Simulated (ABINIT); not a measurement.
# A GW chain in ABINIT: B2O3 (Cmc2_1)

Aim: the G0W0 gap of B2O3 (Cmc2_1) on PBEsol, step by step.

Program: ABINIT 10.8.3. Level of theory: PBEsol and many-body steps on it, plane waves. Results are calculated unless marked as measured.

## (1) The starting structure

It takes space group Cmc2_1 (No. 36, orthorhombic). The conventional cell has a = 7.817 Å, b = 4.618 Å, c = 4.133 Å, α = 90.00°, β = 90.00°, γ = 90.00°. B has 4 O at 1.38 to 1.51 Å nearest. O has 2 B at 1.38 Å nearest. Nearest to O lie 3 B at 1.50 to 1.51 Å. Farther neighbours and most contacts between anions are not listed.

The cell and positions are those that the Materials Project relaxed with its own functionals (PBE, PBE+U or r2SCAN), kept fixed.

## (2) Ground state

This step: ABINIT 10.8.3; DFT, PBEsol, plane waves, norm-conserving pseudopotentials.

The ground-state density comes first.

Input file run.abi:

```
acell 3*1.0 Angstrom
rprim 
  3.908652957500 -2.309224812200 0.000000000000
  3.908652957500 2.309224812200 0.000000000000
  0.000000000000 0.000000000000 4.133428500000
ntypat 2
znucl 5 8
natom 10
typat 1 1 1 1 2 2 2 2 2 2
xred 
  0.324448730000 0.005559930000 0.432205470000
  0.675551270000 0.994440070000 0.932205470000
  0.005559930000 0.324448730000 0.932205470000
  0.994440070000 0.675551270000 0.432205470000
  0.245118930000 0.754881070000 0.499814370000
  0.754881070000 0.245118930000 0.999814370000
  0.660523020000 0.921122190000 0.581586350000
  0.339476980000 0.078877810000 0.081586350000
  0.921122190000 0.660523020000 0.081586350000
  0.078877810000 0.339476980000 0.581586350000
pp_dirpath "pseudos"
pseudos "B.upf, O.upf"
ecut 36
ngkpt 6 6 6
nshiftk 1
shiftk 0 0 0
kptopt 1
chksymbreak 0
nband 33
occopt 1
tolvrs 1e-10
nstep 60
prtwf 0
indata_prefix "in"
outdata_prefix "out"
tmpdata_prefix "tmp"
```

On the command line:

```bash
$ OMP_NUM_THREADS=1 mpirun -n 4 abinit run.abi > log
```

Numbers of over 12 decimals in the logs are rounded to 6 here.

Output:

```text
.Version 10.8.3 of ABINIT. v10.8.2 released Aug 2026.

 Symmetries : space group Cm c 2_1 (# 36); Bravais oC (1-face-center ortho.)
================================================================================
 Values of the parameters that define the memory need of the present run
     intxc =       0    ionmov =       0      iscf =       7    lmnmax =       5
     lnmax =       5     mgfft =      48  mpssoang =       3    mqgrid =    3001
     natom =      10  nloc_mem =       1    nspden =       1   nspinor =       1
    nsppol =       1      nsym =       4    n1xccc =    2501    ntypat =       2
    occopt =       1   xclevel =       2
-    mband =          33        mffmem =           1         mkmem =          13
       mpw =        5220          nfft =      103680          nkpt =          52
================================================================================
  Rough estimation (10% accuracy) of disk space for files :
================================================================================

--------------------------------------------------------------------------------
------------- Echo of variables that govern the present computation ------------
--------------------------------------------------------------------------------
 -outvars: echo values of preprocessed input variables --------
            acell      1.8897261259E+00  1.8897261259E+00  1.8897261259E+00 Bohr

      chksymbreak           0
             ecut      3.60000000E+01 Hartree
-          fftalg         312

              ixc     -116133
              kpt      0.00000000E+00  0.00000000E+00  0.00000000E+00
                       1.66666667E-01  0.00000000E+00  0.00000000E+00
                       3.33333333E-01  0.00000000E+00  0.00000000E+00
                       5.00000000E-01  0.00000000E+00  0.00000000E+00
                       1.66666667E-01  1.66666667E-01  0.00000000E+00
                       3.33333333E-01  1.66666667E-01  0.00000000E+00
                       5.00000000E-01  1.66666667E-01  0.00000000E+00
                      -3.33333333E-01  1.66666667E-01  0.00000000E+00
                      -1.66666667E-01  1.66666667E-01  0.00000000E+00
   [... 39 further rows ...]
                       3.33333333E-01  3.33333333E-01  5.00000000E-01
                       5.00000000E-01  3.33333333E-01  5.00000000E-01
                       outvar_i_n : Printing only first  50 k-points.
         kptrlatt        6    0    0      0    6    0      0    0    6
          kptrlen      4.68662870E+01
P           mkmem          13
            natom          10
            nband          33
            ngfft          48      48      45
             nkpt          52
            nstep          60
             nsym           4
           ntypat           2
              occ      2.000000  2.000000  2.000000  2.000000  2.000000  2.000000
                       2.000000  2.000000  2.000000  2.000000  2.000000  2.000000
                       2.000000  2.000000  2.000000  2.000000  2.000000  2.000000
                       2.000000  2.000000  2.000000  2.000000  2.000000  2.000000
                       0.000000  0.000000  0.000000  0.000000  0.000000  0.000000
[...]
prtwf           0
            rprim      3.9086529575E+00 -2.3092248122E+00  0.0000000000E+00
[...]
spgroup          36

           tolvrs      1.00000000E-10

             xred      3.2444873000E-01  5.5599300000E-03  4.3220547000E-01
[...]
znucl        5.00000    8.00000

================================================================================

 chkinp: Checking input parameters for consistency.

================================================================================
== DATASET  1 ==================================================================
-   mpi_nproc: 4, omp_nthreads: 1 (-1 if OMP is not activated)

--- !DatasetInfo
iteration_state: {dtset: 1, }
dimensions: {natom: 10, nkpt: 52, mband: 33, nsppol: 1, nspinor: 1, nspden: 1, mpw: 5220, }
cutoff_energies: {ecut:  36.0, pawecutdg:  -1.0, }
electrons: {nelect:   4.80000000E+01, charge:   0.00000000E+00, occopt:   1.00000000E+00, tsmear:   1.00000000E-02, }

 Real(R)+Recip(G) space primitive vectors, cartesian coordinates (Bohr,Bohr^-1):
 R(1)=  7.3862836 -4.3638025  0.0000000  G(1)=  0.0676930 -0.1145790  0.0000000
 R(2)=  7.3862836  4.3638025  0.0000000  G(2)=  0.0676930  0.1145790  0.0000000
 R(3)=  0.0000000  0.0000000  7.8110478  G(3)=  0.0000000  0.0000000  0.1280238
 Unit cell volume ucvol=  5.0353580E+02 bohr^3
 Angles (23,13,12)=  9.00000000E+01  9.00000000E+01  6.11490279E+01 degrees

 getcut: wavevector=  0.0000  0.0000  0.0000  ngfft=  48  48  45
         ecut(hartree)=     36.000   => boxcut(ratio)=   2.07192

--- Pseudopotential description ------------------------------------------------
- B Generated using ONCVPSP code by D. R. Hamann
-  5.00000   3.00000  180301                  znucl, zion, pspdat
12 -116133 1 -1 1534                          pspcod,pspxc,lmax,lloc,mmax
     nproj     2     2     0
  pspatm : epsatm=    3.20154509
         --- l  ekb(1:nproj) -->
[...]
pspatm: atomic psp has been read  and splines computed

- O Generated using ONCVPSP code by D. R. Hamann
[...]
sigma(3 3)=  5.60993282E-05  sigma(2 1)=  0.00000000E+00

--- !ResultsGS
iteration_state: {dtset: 1, }
comment   : Summary of ground state results
lattice_vectors:
- [  7.3862836,  -4.3638025,   0.0000000, ]
- [  7.3862836,   4.3638025,   0.0000000, ]
- [  0.0000000,   0.0000000,   7.8110478, ]
lattice_lengths: [   8.57904,    8.57904,    7.81105, ]
lattice_angles: [ 90.000,  90.000,  61.149, ] # degrees, (23, 13, 12)
lattice_volume:   5.0353580E+02
convergence: {deltae: -5.684E-13, res2:  6.720E-12, residm:  4.485E-04, diffor: null, }
etotal    :  -1.11068812E+02
entropy   :   0.00000000E+00
fermie    :   1.14656972E-01
cartesian_stress_tensor: # hartree/bohr^3
- [  1.94812224E-05,   0.00000000E+00,   0.00000000E+00, ]
- [  0.00000000E+00,   5.06491166E-05,   0.00000000E+00, ]
- [  0.00000000E+00,   0.00000000E+00,   5.60993282E-05, ]
pressure_GPa:  -1.2379E+00
xred      :
- [  3.2445E-01,   5.5599E-03,   4.3221E-01,  B]
- [  6.7555E-01,   9.9444E-01,   9.3221E-01,  B]
- [  5.5599E-03,   3.2445E-01,   9.3221E-01,  B]
- [  9.9444E-01,   6.7555E-01,   4.3221E-01,  B]
- [  2.4512E-01,   7.5488E-01,   4.9981E-01,  O]
- [  7.5488E-01,   2.4512E-01,   9.9981E-01,  O]
- [  6.6052E-01,   9.2112E-01,   5.8159E-01,  O]
- [  3.3948E-01,   7.8878E-02,   8.1586E-02,  O]
- [  9.2112E-01,   6.6052E-01,   8.1586E-02,  O]
- [  7.8878E-02,   3.3948E-01,   5.8159E-01,  O]
cartesian_forces: # hartree/bohr
- [  1.39949746E-03,   8.51651729E-04,   2.53859012E-04, ]
- [ -1.39949746E-03,  -8.51651729E-04,   2.53859012E-04, ]
- [  1.39949746E-03,  -8.51651729E-04,   2.53859012E-04, ]
- [ -1.39949746E-03,   8.51651729E-04,   2.53859012E-04, ]
- [ -1.47007551E-20,  -8.29029330E-04,   5.73998648E-04, ]
- [ -1.78253101E-20,   8.29029330E-04,   5.73998648E-04, ]
- [ -4.58598377E-04,  -2.20250380E-04,  -5.40858336E-04, ]
- [  4.58598377E-04,   2.20250380E-04,  -5.40858336E-04, ]
- [ -4.58598377E-04,   2.20250380E-04,  -5.40858336E-04, ]
- [  4.58598377E-04,  -2.20250380E-04,  -5.40858336E-04, ]
force_length_stats: {min:   7.42529757E-04, max:   1.65781429E-03, mean:   1.16180706E-03, }

 Integrated electronic density in atomic spheres:
 ------------------------------------------------
 Atom  Sphere_radius  Integrated_density
[...]
================================================================================

 ----iterations are completed or convergence reached----

 Mean square residual over all n,k,spin=   18.431E-07; max=  44.848E-05
 reduced coordinates (array xred) for   10 atoms
[...]
0.754881070000      0.245118930000      0.999814370000
       0.660523020000      0.921122190000      0.581586350000
       0.339476980000      0.078877810000      0.081586350000
       0.921122190000      0.660523020000      0.081586350000
       0.078877810000      0.339476980000      0.581586350000
 rms dE/dt=  6.4400E-03; max dE/dt=  1.4054E-02; dE/dt below (all hartree)
    1      -0.006620645251     -0.014053525068     -0.001982910856
    2       0.006620645251      0.014053525068     -0.001982910856
    3      -0.014053525068     -0.006620645251     -0.001982910856
    4       0.014053525068      0.006620645251     -0.001982910856
    5      -0.003617720229      0.003617720229     -0.004483536859
    6       0.003617720229     -0.003617720229     -0.004483536859
    7       0.002426208521      0.004348466824      0.004224664360
    8      -0.002426208521     -0.004348466824      0.004224664360
    9       0.004348466824      0.002426208521      0.004224664360
   10      -0.004348466824     -0.002426208521      0.004224664360

 cartesian coordinates (angstrom) at end:
[...]
cartesian forces (hartree/bohr) at end:
[...]
frms,max,avg= 7.1256164E-04 1.3994975E-03   0.000E+00  0.000E+00  7.643E-10 h/b

 cartesian forces (eV/Angstrom) at end:
[...]
6     -0.000000     0.042630     0.029516
    7     -0.023582    -0.011326    -0.027812
    8      0.023582     0.011326    -0.027812
    9     -0.023582     0.011326    -0.027812
   10      0.023582    -0.011326    -0.027812
 frms,max,avg= 3.6641393E-02 7.1965053E-02   0.000E+00  0.000E+00  3.930E-08 e/A
 length scales=  1.889726125908  1.889726125908  1.889726125908 bohr
              =  1.000000000000  1.000000000000  1.000000000000 angstroms
 prteigrs : about to open file out_EIG
 Fermi (or HOMO) energy (hartree) =   0.11466   Average Vxc (hartree)=  -0.42067
 Eigenvalues (hartree) for nkpt=  52  k points:
 kpt#   1, nband= 33, wtk=  0.00463, kpt=  0.0000  0.0000  0.0000 (reduced coord)
  -0.69378   -0.58381   -0.57935   -0.57108   -0.53831   -0.53400   -0.25237   -0.23839
  -0.23129   -0.17658   -0.15676   -0.13570   -0.09778   -0.09413   -0.06296   -0.03553
   0.04687    0.04764    0.05854    0.06158    0.06215    0.09086    0.10331    0.10400
   0.42723    0.44835    0.46783    0.49549    0.50611    0.55096    0.56499    0.57941
   0.59947
 prteigrs : prtvol=0 or 1, do not print more k-points.

--- !EnergyTerms
iteration_state     : {dtset: 1, }
comment             : Components of total free energy in Hartree
kinetic             :  7.59702089137060E+01
hartree             :  3.01868462298327E+01
xc                  : -2.99896563600993E+01
Ewald energy        : -8.09640400273485E+01
psp_core            :  4.78352839220204E+00
local_psp           : -9.47869993744470E+01
non_local_psp       : -1.62687001820164E+01
total_energy        : -1.11068812408171E+02
total_energy_eV     : -3.02233635432114E+03
band_energy         : -8.87544459981621E+00

 Cartesian components of stress tensor (hartree/bohr^3)
  sigma(1 1)=  1.94812224E-05  sigma(3 2)=  0.00000000E+00
  sigma(2 2)=  5.06491166E-05  sigma(3 1)=  0.00000000E+00
  sigma(3 3)=  5.60993282E-05  sigma(2 1)=  0.00000000E+00

-Cartesian components of stress tensor (GPa)         [Pressure= -1.2379E+00 GPa]
- sigma(1 1)=  5.73157350E-01  sigma(3 2)=  0.00000000E+00
- sigma(2 2)=  1.49014846E+00  sigma(3 1)=  0.00000000E+00
- sigma(3 3)=  1.65049922E+00  sigma(2 1)=  0.00000000E+00

== END DATASET(S) ==============================================================
================================================================================

 -outvars: echo values of variables after computation  --------
           etotal     -1.1106881241E+02
            nband          33
             nkpt          52
          spgroup          36
 [... the other variables as echoed above ...]

 Calculation completed.
```

It took 92 s on 4 MPI ranks of Arm Neoverse V2, shared host; peak memory 0.49 GiB.

Numbers from this step:

- total energy: -3022.3364 eV
- gap: 8.505 eV
- k of the valence top: -0.1667, 0.1667, 0.3333
- k of the conduction bottom: 0, 0, 0
- least direct gap: 8.796 eV
- pressure: -1.238 GPa

The gap is indirect, with the least direct gap 0.29 eV higher.

The cutoff was set for levels, not for stress, so the pressure can be off by some GPa.

[end of part 1 of 3]

[Paths, hosts, dates, memory and timing lines, banners, echoed tables and standing remarks are left out of the program output.]

[Logs are printed without paths, hosts, clocks, repeated set-up lines and the standing remarks that a program may print on its own settings, such as how far it seeks lower states.]

[Runs of the session that timed out or met a known fault of the program may be left out.]

[Hosts, paths, dates, database ids (printed as entryN), source tags and the programs' standing remarks are cut or masked in the printed files.]

[G0W0 gaps are taken among the corrected bands and points alone; a level outside them can change the order at an edge.]

[Where the unnamed code stands beside ABINIT at settings called matched, ABINIT's density can come from a denser mesh and the files from another edition; pairs whose starting gaps differed by over 0.03 eV were left out, so agreement reads better than it is.]
